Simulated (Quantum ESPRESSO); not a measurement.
# MgO (Periclase): what a setting does to the phonons, part 5 of 8

Which settings are enough for the phonons of MgO (Periclase)?

Quantum ESPRESSO 7.5; DFT LDA, scalar-relativistic, plane waves, PseudoDojo norm-conserving pseudopotentials.

So far. Step 19 (The series together: ecutwfc): The loosest runs are far off; in its optical modes the run next to the reference lies 0.09 cm⁻¹ from it. Step 30 (Zone-centre response, k mesh 12×12×12): The highest optical mode without the LO-TO term lies at 409.3 cm⁻¹, +0.0 from the run before. The relaxed cell has a = 4.160 Å (conventional setting).

The database entry behind the starting cell differs from later determinations by our own check (about 0.1 % long), so it need not match the best structure at ambient conditions.

## (31) Ground state, k mesh 16×16×16

The input, scf.in:

```
&control
   calculation = 'scf'
   prefix = 'x'
   outdir = './tmp'
   pseudo_dir = './pseudo'
   tprnfor = .true.
   tstress = .true.
/
&system
   ibrav = 0
   nat = 2
   ntyp = 2
   ecutwfc = 84.0
   occupations = 'fixed'
   nbnd = 10
/
&electrons
   conv_thr = 1.0d-12
   mixing_beta = 0.7
   electron_maxstep = 100
/
ATOMIC_SPECIES
 Mg     24.3050  Mg.upf
 O      15.9990  O.upf
CELL_PARAMETERS angstrom
    -2.080091125    0.000000000    2.080091125
     0.000000000    2.080091125    2.080091125
    -2.080091125    2.080091125    0.000000000
ATOMIC_POSITIONS crystal
 Mg     0.000000000   0.000000000   0.000000000
 O      0.500000000   0.500000000   0.500000000
K_POINTS automatic
 16 16 16 0 0 0
```

Started as:

```bash
OMP_NUM_THREADS=1 mpirun -n 4 pw.x -nk 4 -in scf.in > scf.out
```

The log of the run:

```text
[banners, grids, parts of the stress and lines that vanish by symmetry left out]
[banner, memory and clock lines left out]
Program PWSCF v.7.5

[...]
kinetic-energy cutoff     =      84.0000  Ry
     charge density cutoff     =     336.0000  Ry
     scf convergence threshold =      1.0E-12
[...]
Exchange-correlation= SLA  PW   NOGX NOGC
                           (   1   4   0   0   0   0   0)
[...]
48 Sym. Ops., with inversion, found
[...]
number of k points=   145
[...]
End of self-consistent calculation
[...]
highest occupied, lowest unoccupied level (ev):     8.1572   13.2199
!    total energy              =    -151.83519214 Ry
[...]
convergence has been achieved in  13 iterations
[...]
atom    1 type  1   force =     0.00000000    0.00000000    0.00000000
     atom    2 type  2   force =     0.00000000    0.00000000    0.00000000
     Total force =     0.000000     Total SCF correction =     0.000000
[...]
total   stress  (Ry/bohr**3)                   (kbar)     P=       -0.46
[...]
XML data file, charge density, pseudopotentials, collected wavefunctions
```

Wall time 24 s (4 MPI ranks of Arm Neoverse N1, shared host); 94 s of CPU time.

## (32) Zone-centre response, k mesh 16×16×16

It starts from a fresh copy of the ground state of step 31.

The input, ph.in:

```
phonons
&inputph
   prefix = 'x'
   outdir = './tmp'
   fildyn = 's.dyn'
   tr2_ph = 1.0d-18
   epsil = .true.
/
0.000000000000 0.000000000000 0.000000000000
```

Started as:

```bash
OMP_NUM_THREADS=1 mpirun -n 4 ph.x -nk 4 -in ph.in > ph.out
```

The log of the run:

```text
[banners, grids, parts of the stress and lines that vanish by symmetry left out]
[banner, memory and clock lines left out]
Program PHONON v.7.5

[...]
Exchange-correlation= PW
                           (   1   4   0   0   0   0   0)
[...]
kinetic-energy cut-off    =      84.0000  Ry
     charge density cut-off    =     336.0000  Ry
     convergence threshold     =      1.0E-18
[...]
Exchange-correlation= PW
                           (   1   4   0   0   0   0   0)
[...]
q = (   0.0000000   0.0000000   0.0000000 )
     49 Sym.Ops. (with q -> -q+G )
     G cutoff =  263.0098  (  12627 G-vectors)     FFT grid: ( 36, 36, 36)
     number of k points=   145
[...]
Mode symmetry, O_h (m-3m)  point group:
[...]
Dielectric constant
[...]
End of electric fields calculation
          Dielectric constant in cartesian axis
          (       3.171747586      -0.000000000      -0.000000000 )
[...]
Ey  (        0.00000        1.97177       -0.00000 )
      Ez  (        0.00000       -0.00000        1.97177 )
           atom    2  O     Mean Z*:       -1.97166
      Ex  (       -1.97166       -0.00000        0.00000 )
      Ey  (       -0.00000       -1.97166        0.00000 )
      Ez  (        0.00000       -0.00000       -1.97166 )
          Effective charges Sum: Mean:        0.00011
[...]
Effective charges (d Force / dE) in cartesian axis with asr applied:
           atom    1  Mg    Mean Z*:        1.97172
[...]
atom    2  O     Mean Z*:       -1.97172
[...]
q = (    0.000000000   0.000000000   0.000000000 )
[...]
freq (    1) =       0.100486 [THz] =       3.351837 [cm-1]
     freq (    2) =       0.100486 [THz] =       3.351837 [cm-1]
     freq (    3) =       0.100486 [THz] =       3.351837 [cm-1]
     freq (    4) =      12.269444 [THz] =     409.264587 [cm-1]
     freq (    5) =      12.269444 [THz] =     409.264587 [cm-1]
     freq (    6) =      12.269444 [THz] =     409.264587 [cm-1]
[...]
Mode symmetry, O_h (m-3m)  point group:
     freq (   1-   3) =          3.4  [cm-1]   --> T_1u G_15  G_4- I
     freq (   4-   6) =        409.3  [cm-1]   --> T_1u G_15  G_4- I
```

Wall time 6.8 min (4 MPI ranks); 27 min of CPU time.

The highest optical mode without the LO-TO term lies at 409.3 cm⁻¹, -0.0 from the run before.

## (33) The series together: k divisions

No sum rule. Series, by row:

| k divisions (longest) | mode 1 (cm⁻¹) | mode 2 (cm⁻¹) | mode 3 (cm⁻¹) | mode 4 (cm⁻¹) | mode 5 (cm⁻¹) | mode 6 (cm⁻¹) | mean ε∞ | pressure (GPa) | CPU time (s) |
| --- | --- | --- | --- | --- | --- | --- | --- | --- | --- |
| 2 | 2.42 | 2.42 | 2.42 | 374.2 | 374.2 | 374.2 | 6.043 | 4.86 | 71.1 |
| 3 | 3.31 | 3.31 | 3.31 | 404 | 404 | 404 | 3.798 | 0.46 | 66.6 |
| 4 | 2.93 | 2.93 | 2.93 | 408.3 | 408.3 | 408.3 | 3.347 | 0 | 110.2 |
| 6 | 3.34 | 3.34 | 3.34 | 409.2 | 409.2 | 409.2 | 3.184 | -0.05 | 199.7 |
| 8 | 3.34 | 3.34 | 3.34 | 409.3 | 409.3 | 409.3 | 3.171 | -0.05 | 369.1 |
| 12 | 3.47 | 3.47 | 3.47 | 409.3 | 409.3 | 409.3 | 3.171 | -0.05 | 865.8 |
| 16 | 3.35 | 3.35 | 3.35 | 409.3 | 409.3 | 409.3 | 3.172 | -0.05 | 1734 |

Shifts of the modes along the series. Table of frequency less that of the tightest run, optical mode 1 by k divisions:

| k divisions | frequency less that of the tightest run, optical mode 1 (cm⁻¹) |
| --- | --- |
| 2.00 | -35.0 |
| 3.00 | -5.3 |
| 4.00 | -0.93 |
| 6.00 | -0.02 |
| 8.00 | 0 |
| 12.00 | 0.01 |
| 16.00 | 0 |

The optical modes lie up to 35.0 cm⁻¹ from the reference run of the series, and 0.01 cm⁻¹ in the run next to it. These are the frequencies of ph.x before the sum rule.

## (34) Self-consistent run for the response, ecutrho 336 Ry

Changes to scf.in since step 31:

```diff
@@ -32,2 +32,2 @@
 K_POINTS automatic
- 16 16 16 0 0 0
+ 12 12 12 0 0 0
```

Started as:

```bash
OMP_NUM_THREADS=1 mpirun -n 4 pw.x -nk 4 -in scf.in > scf.out
```

The log of the run:

```text
[banners, grids, parts of the stress and lines that vanish by symmetry left out]
[banner, memory and clock lines left out]
Program PWSCF v.7.5

[...]
kinetic-energy cutoff     =      84.0000  Ry
     charge density cutoff     =     336.0000  Ry
     scf convergence threshold =      1.0E-12
[...]
Exchange-correlation= SLA  PW   NOGX NOGC
                           (   1   4   0   0   0   0   0)
[...]
48 Sym. Ops., with inversion, found
[...]
number of k points=    72
[...]
End of self-consistent calculation
[...]
highest occupied, lowest unoccupied level (ev):     8.1572   13.2199
!    total energy              =    -151.83519227 Ry
[...]
convergence has been achieved in  16 iterations
[...]
atom    1 type  1   force =    -0.00000000   -0.00000000    0.00000000
     atom    2 type  2   force =     0.00000000   -0.00000000   -0.00000000
     Total force =     0.000000     Total SCF correction =     0.000000
[...]
total   stress  (Ry/bohr**3)                   (kbar)     P=       -0.46
[...]
XML data file, charge density, pseudopotentials, collected wavefunctions
```

Run time: 14 s. Hardware: 4 MPI ranks.

## (35) Linear response at Γ, ecutrho 336 Ry

The density cutoff sets the real-space grid. Four times the wave cutoff is exact for the density of norm-conserving files; finer grids help exchange and correlation, core corrections and augmentation charges.

It starts from a fresh copy of the ground state of step 34.

ph.in is that of step 32.

Started as:

```bash
OMP_NUM_THREADS=1 mpirun -n 4 ph.x -nk 4 -in ph.in > ph.out
```

The log of the run:

```text
[banners, grids, parts of the stress and lines that vanish by symmetry left out]
[banner, memory and clock lines left out]
Program PHONON v.7.5

[...]
Exchange-correlation= PW
                           (   1   4   0   0   0   0   0)
[...]
kinetic-energy cut-off    =      84.0000  Ry
     charge density cut-off    =     336.0000  Ry
     convergence threshold     =      1.0E-18
[...]
Exchange-correlation= PW
                           (   1   4   0   0   0   0   0)
[...]
q = (   0.0000000   0.0000000   0.0000000 )
     49 Sym.Ops. (with q -> -q+G )
     G cutoff =  263.0098  (  12627 G-vectors)     FFT grid: ( 36, 36, 36)
     number of k points=    72
[...]
Mode symmetry, O_h (m-3m)  point group:
[...]
Dielectric constant
[...]
End of electric fields calculation
          Dielectric constant in cartesian axis
          (       3.171221943       0.000000000       0.000000000 )
[...]
Ey  (        0.00000        1.97182       -0.00000 )
      Ez  (       -0.00000       -0.00000        1.97182 )
           atom    2  O     Mean Z*:       -1.97155
      Ex  (       -1.97155        0.00000       -0.00000 )
      Ey  (       -0.00000       -1.97155       -0.00000 )
      Ez  (       -0.00000        0.00000       -1.97155 )
          Effective charges Sum: Mean:        0.00027
[...]
Effective charges (d Force / dE) in cartesian axis with asr applied:
           atom    1  Mg    Mean Z*:        1.97168
[...]
atom    2  O     Mean Z*:       -1.97168
[...]
q = (    0.000000000   0.000000000   0.000000000 )
[...]
freq (    1) =       0.104050 [THz] =       3.470729 [cm-1]
     freq (    2) =       0.104050 [THz] =       3.470729 [cm-1]
     freq (    3) =       0.104050 [THz] =       3.470729 [cm-1]
     freq (    4) =      12.269586 [THz] =     409.269332 [cm-1]
     freq (    5) =      12.269586 [THz] =     409.269332 [cm-1]
     freq (    6) =      12.269586 [THz] =     409.269332 [cm-1]
[...]
Mode symmetry, O_h (m-3m)  point group:
     freq (   1-   3) =          3.5  [cm-1]   --> T_1u G_15  G_4- I
     freq (   4-   6) =        409.3  [cm-1]   --> T_1u G_15  G_4- I
```

The job ended after 3.4 min (4 MPI ranks; 13 min of CPU time).

The highest optical mode without the LO-TO term lies at 409.3 cm⁻¹.

## (36) Self-consistent run for the response, ecutrho 504 Ry

Changes to scf.in since step 34:

```diff
@@ -13,2 +13,3 @@
    ecutwfc = 84.0
+   ecutrho = 504.0
    occupations = 'fixed'
```

Started as:

```bash
OMP_NUM_THREADS=1 mpirun -n 4 pw.x -nk 4 -in scf.in > scf.out
```

The log of the run:

```text
[banners, grids, parts of the stress and lines that vanish by symmetry left out]
[banner, memory and clock lines left out]
Program PWSCF v.7.5

[...]
kinetic-energy cutoff     =      84.0000  Ry
     charge density cutoff     =     504.0000  Ry
     scf convergence threshold =      1.0E-12
[...]
Exchange-correlation= SLA  PW   NOGX NOGC
                           (   1   4   0   0   0   0   0)
[...]
48 Sym. Ops., with inversion, found
[...]
number of k points=    72
[...]
End of self-consistent calculation
[...]
highest occupied, lowest unoccupied level (ev):     8.1572   13.2199
!    total energy              =    -151.83519224 Ry
[...]
convergence has been achieved in  16 iterations
[...]
atom    1 type  1   force =     0.00000000   -0.00000000    0.00000000
     atom    2 type  2   force =     0.00000000    0.00000000    0.00000000
     Total force =     0.000000     Total SCF correction =     0.000000
[...]
total   stress  (Ry/bohr**3)                   (kbar)     P=       -0.46
[...]
XML data file, charge density, pseudopotentials, collected wavefunctions
```

Elapsed: 14 s, on 4 MPI ranks; 56 s of CPU time.

## (37) Zone-centre response, ecutrho 504 Ry

It starts from a fresh copy of the ground state of step 36.

ph.in is that of step 35.

Started as:

```bash
OMP_NUM_THREADS=1 mpirun -n 4 ph.x -nk 4 -in ph.in > ph.out
```

The log of the run:

```text
[banners, grids, parts of the stress and lines that vanish by symmetry left out]
[banner, memory and clock lines left out]
Program PHONON v.7.5

[...]
Exchange-correlation= PW
                           (   1   4   0   0   0   0   0)
[...]
kinetic-energy cut-off    =      84.0000  Ry
     charge density cut-off    =     504.0000  Ry
     convergence threshold     =      1.0E-18
[...]
Exchange-correlation= PW
                           (   1   4   0   0   0   0   0)
[...]
q = (   0.0000000   0.0000000   0.0000000 )
     49 Sym.Ops. (with q -> -q+G )
     G cutoff =  394.5148  (  23289 G-vectors)     FFT grid: ( 40, 40, 40)
     G cutoff =  263.0098  (  12627 G-vectors)  smooth grid: ( 36, 36, 36)
     number of k points=    72
[...]
Mode symmetry, O_h (m-3m)  point group:
[...]
Dielectric constant
[...]
End of electric fields calculation
          Dielectric constant in cartesian axis
[...]
Ey  (        0.00000        1.97182       -0.00000 )
      Ez  (       -0.00000       -0.00000        1.97182 )
           atom    2  O     Mean Z*:       -1.97155
      Ex  (       -1.97155        0.00000        0.00000 )
      Ey  (        0.00000       -1.97155       -0.00000 )
      Ez  (        0.00000       -0.00000       -1.97155 )
          Effective charges Sum: Mean:        0.00027
[...]
Effective charges (d Force / dE) in cartesian axis with asr applied:
           atom    1  Mg    Mean Z*:        1.97168
[...]
atom    2  O     Mean Z*:       -1.97168
[...]
q = (    0.000000000   0.000000000   0.000000000 )
[...]
freq (    1) =       0.058923 [THz] =       1.965456 [cm-1]
     freq (    2) =       0.058923 [THz] =       1.965456 [cm-1]
     freq (    3) =       0.058923 [THz] =       1.965456 [cm-1]
     freq (    4) =      12.269394 [THz] =     409.262916 [cm-1]
     freq (    5) =      12.269394 [THz] =     409.262916 [cm-1]
     freq (    6) =      12.269394 [THz] =     409.262916 [cm-1]
[...]
Mode symmetry, O_h (m-3m)  point group:
     freq (   1-   3) =          2.0  [cm-1]   --> T_1u G_15  G_4- I
     freq (   4-   6) =        409.3  [cm-1]   --> T_1u G_15  G_4- I
```

The job ended after 3.4 min (4 MPI ranks).

The highest optical mode without the LO-TO term lies at 409.3 cm⁻¹, -0.0 from the run before.

## (38) Ground state, ecutrho 672 Ry

Changes to scf.in since step 36:

```diff
@@ -13,3 +13,3 @@
    ecutwfc = 84.0
-   ecutrho = 504.0
+   ecutrho = 672.0
    occupations = 'fixed'
```

Started as:

```bash
OMP_NUM_THREADS=1 mpirun -n 4 pw.x -nk 4 -in scf.in > scf.out
```

The log of the run:

```text
[banners, grids, parts of the stress and lines that vanish by symmetry left out]
[banner, memory and clock lines left out]
Program PWSCF v.7.5

[...]
kinetic-energy cutoff     =      84.0000  Ry
     charge density cutoff     =     672.0000  Ry
     scf convergence threshold =      1.0E-12
[...]
Exchange-correlation= SLA  PW   NOGX NOGC
                           (   1   4   0   0   0   0   0)
[...]
48 Sym. Ops., with inversion, found
[...]
number of k points=    72
[...]
End of self-consistent calculation
[...]
highest occupied, lowest unoccupied level (ev):     8.1572   13.2199
!    total energy              =    -151.83519224 Ry
[...]
convergence has been achieved in  16 iterations
[...]
atom    1 type  1   force =     0.00000000    0.00000000    0.00000000
     atom    2 type  2   force =     0.00000000    0.00000000    0.00000000
     Total force =     0.000000     Total SCF correction =     0.000000
[...]
total   stress  (Ry/bohr**3)                   (kbar)     P=       -0.46
[...]
XML data file, charge density, pseudopotentials, collected wavefunctions
```

The job ended after 14 s (4 MPI ranks; 58 s of CPU time).

## (39) Zone-centre response, ecutrho 672 Ry

It starts from a fresh copy of the ground state of step 38.

ph.in is that of step 37.

Started as:

```bash
OMP_NUM_THREADS=1 mpirun -n 4 ph.x -nk 4 -in ph.in > ph.out
```

The log of the run:

```text
[banners, grids, parts of the stress and lines that vanish by symmetry left out]
[banner, memory and clock lines left out]
Program PHONON v.7.5

[...]
Exchange-correlation= PW
                           (   1   4   0   0   0   0   0)
[...]
kinetic-energy cut-off    =      84.0000  Ry
     charge density cut-off    =     672.0000  Ry
     convergence threshold     =      1.0E-18
[...]
Exchange-correlation= PW
                           (   1   4   0   0   0   0   0)
[...]
q = (   0.0000000   0.0000000   0.0000000 )
     49 Sym.Ops. (with q -> -q+G )
     G cutoff =  526.0197  (  35749 G-vectors)     FFT grid: ( 45, 45, 45)
     G cutoff =  263.0098  (  12627 G-vectors)  smooth grid: ( 36, 36, 36)
     number of k points=    72
[...]
Mode symmetry, O_h (m-3m)  point group:
[...]
Dielectric constant
[...]
End of electric fields calculation
          Dielectric constant in cartesian axis
[...]
Ey  (       -0.00000        1.97182        0.00000 )
      Ez  (       -0.00000        0.00000        1.97182 )
           atom    2  O     Mean Z*:       -1.97155
      Ex  (       -1.97155       -0.00000       -0.00000 )
      Ey  (       -0.00000       -1.97155        0.00000 )
      Ez  (       -0.00000        0.00000       -1.97155 )
          Effective charges Sum: Mean:        0.00027
[...]
Effective charges (d Force / dE) in cartesian axis with asr applied:
           atom    1  Mg    Mean Z*:        1.97168
[...]
atom    2  O     Mean Z*:       -1.97168
[...]
q = (    0.000000000   0.000000000   0.000000000 )
[...]
freq (    1) =       0.036085 [THz] =       1.203660 [cm-1]
     freq (    2) =       0.036085 [THz] =       1.203660 [cm-1]
     freq (    3) =       0.036085 [THz] =       1.203660 [cm-1]
     freq (    4) =      12.269354 [THz] =     409.261594 [cm-1]
     freq (    5) =      12.269354 [THz] =     409.261594 [cm-1]
     freq (    6) =      12.269354 [THz] =     409.261594 [cm-1]
[...]
Mode symmetry, O_h (m-3m)  point group:
     freq (   1-   3) =          1.2  [cm-1]   --> T_1u G_15  G_4- I
     freq (   4-   6) =        409.3  [cm-1]   --> T_1u G_15  G_4- I
```

Elapsed: 3.5 min, on 4 MPI ranks.

The highest optical mode without the LO-TO term lies at 409.3 cm⁻¹, +0.0 from the run before.

## (40) Self-consistent run for the response, ecutrho 840 Ry

Changes to scf.in since step 38:

```diff
@@ -13,3 +13,3 @@
    ecutwfc = 84.0
-   ecutrho = 672.0
+   ecutrho = 840.0
    occupations = 'fixed'
```

Started as:

```bash
OMP_NUM_THREADS=1 mpirun -n 4 pw.x -nk 4 -in scf.in > scf.out
```

The log of the run:

```text
[banners, grids, parts of the stress and lines that vanish by symmetry left out]
[banner, memory and clock lines left out]
Program PWSCF v.7.5

[...]
kinetic-energy cutoff     =      84.0000  Ry
     charge density cutoff     =     840.0000  Ry
     scf convergence threshold =      1.0E-12
[...]
Exchange-correlation= SLA  PW   NOGX NOGC
                           (   1   4   0   0   0   0   0)
[...]
48 Sym. Ops., with inversion, found
[...]
number of k points=    72
[...]
End of self-consistent calculation
[...]
highest occupied, lowest unoccupied level (ev):     8.1572   13.2199
!    total energy              =    -151.83519223 Ry
[...]
convergence has been achieved in  16 iterations
[...]
atom    1 type  1   force =     0.00000000    0.00000000   -0.00000000
     atom    2 type  2   force =    -0.00000000    0.00000000   -0.00000000
     Total force =     0.000000     Total SCF correction =     0.000000
[...]
total   stress  (Ry/bohr**3)                   (kbar)     P=       -0.46
[...]
XML data file, charge density, pseudopotentials, collected wavefunctions
```

Elapsed: 15 s, on 4 MPI ranks; 59 s of CPU time.

## (41) Zone-centre response, ecutrho 840 Ry

It starts from a fresh copy of the ground state of step 40.

ph.in is that of step 39.

Started as:

```bash
OMP_NUM_THREADS=1 mpirun -n 4 ph.x -nk 4 -in ph.in > ph.out
```

The log of the run:

```text
[banners, grids, parts of the stress and lines that vanish by symmetry left out]
[banner, memory and clock lines left out]
Program PHONON v.7.5

[...]
Exchange-correlation= PW
                           (   1   4   0   0   0   0   0)
[...]
kinetic-energy cut-off    =      84.0000  Ry
     charge density cut-off    =     840.0000  Ry
     convergence threshold     =      1.0E-18
[...]
Exchange-correlation= PW
                           (   1   4   0   0   0   0   0)
[...]
q = (   0.0000000   0.0000000   0.0000000 )
     49 Sym.Ops. (with q -> -q+G )
     G cutoff =  657.5246  (  49949 G-vectors)     FFT grid: ( 54, 54, 54)
     G cutoff =  263.0098  (  12627 G-vectors)  smooth grid: ( 36, 36, 36)
     number of k points=    72
[...]
Mode symmetry, O_h (m-3m)  point group:
[...]
Dielectric constant
[...]
End of electric fields calculation
          Dielectric constant in cartesian axis
[...]
Ey  (       -0.00000        1.97182        0.00000 )
      Ez  (       -0.00000        0.00000        1.97182 )
           atom    2  O     Mean Z*:       -1.97155
      Ex  (       -1.97155       -0.00000        0.00000 )
      Ey  (       -0.00000       -1.97155       -0.00000 )
      Ez  (       -0.00000       -0.00000       -1.97155 )
          Effective charges Sum: Mean:        0.00027
[...]
Effective charges (d Force / dE) in cartesian axis with asr applied:
           atom    1  Mg    Mean Z*:        1.97168
[...]
atom    2  O     Mean Z*:       -1.97168
[...]
q = (    0.000000000   0.000000000   0.000000000 )
[...]
freq (    1) =       0.090675 [THz] =       3.024598 [cm-1]
     freq (    2) =       0.090675 [THz] =       3.024598 [cm-1]
     freq (    3) =       0.090675 [THz] =       3.024598 [cm-1]
     freq (    4) =      12.269623 [THz] =     409.270553 [cm-1]
     freq (    5) =      12.269623 [THz] =     409.270553 [cm-1]
     freq (    6) =      12.269623 [THz] =     409.270553 [cm-1]
[...]
Mode symmetry, O_h (m-3m)  point group:
     freq (   1-   3) =          3.0  [cm-1]   --> T_1u G_15  G_4- I
     freq (   4-   6) =        409.3  [cm-1]   --> T_1u G_15  G_4- I
```

The job ended after 3.4 min (4 MPI ranks; 13 min of CPU time).

The highest optical mode without the LO-TO term lies at 409.3 cm⁻¹, +0.0 from the run before.

[end of part 5 of 8]

[Host names and launcher messages were left out of these logs when they were recorded.]

[Logs are printed without paths, hosts, clocks, repeated set-up lines and the standing remarks that a program may print on its own settings, such as how far it seeks lower states.]

[Hosts, paths, dates, database ids (printed as entryN), source tags and the programs' standing remarks are cut or masked in the printed files.]
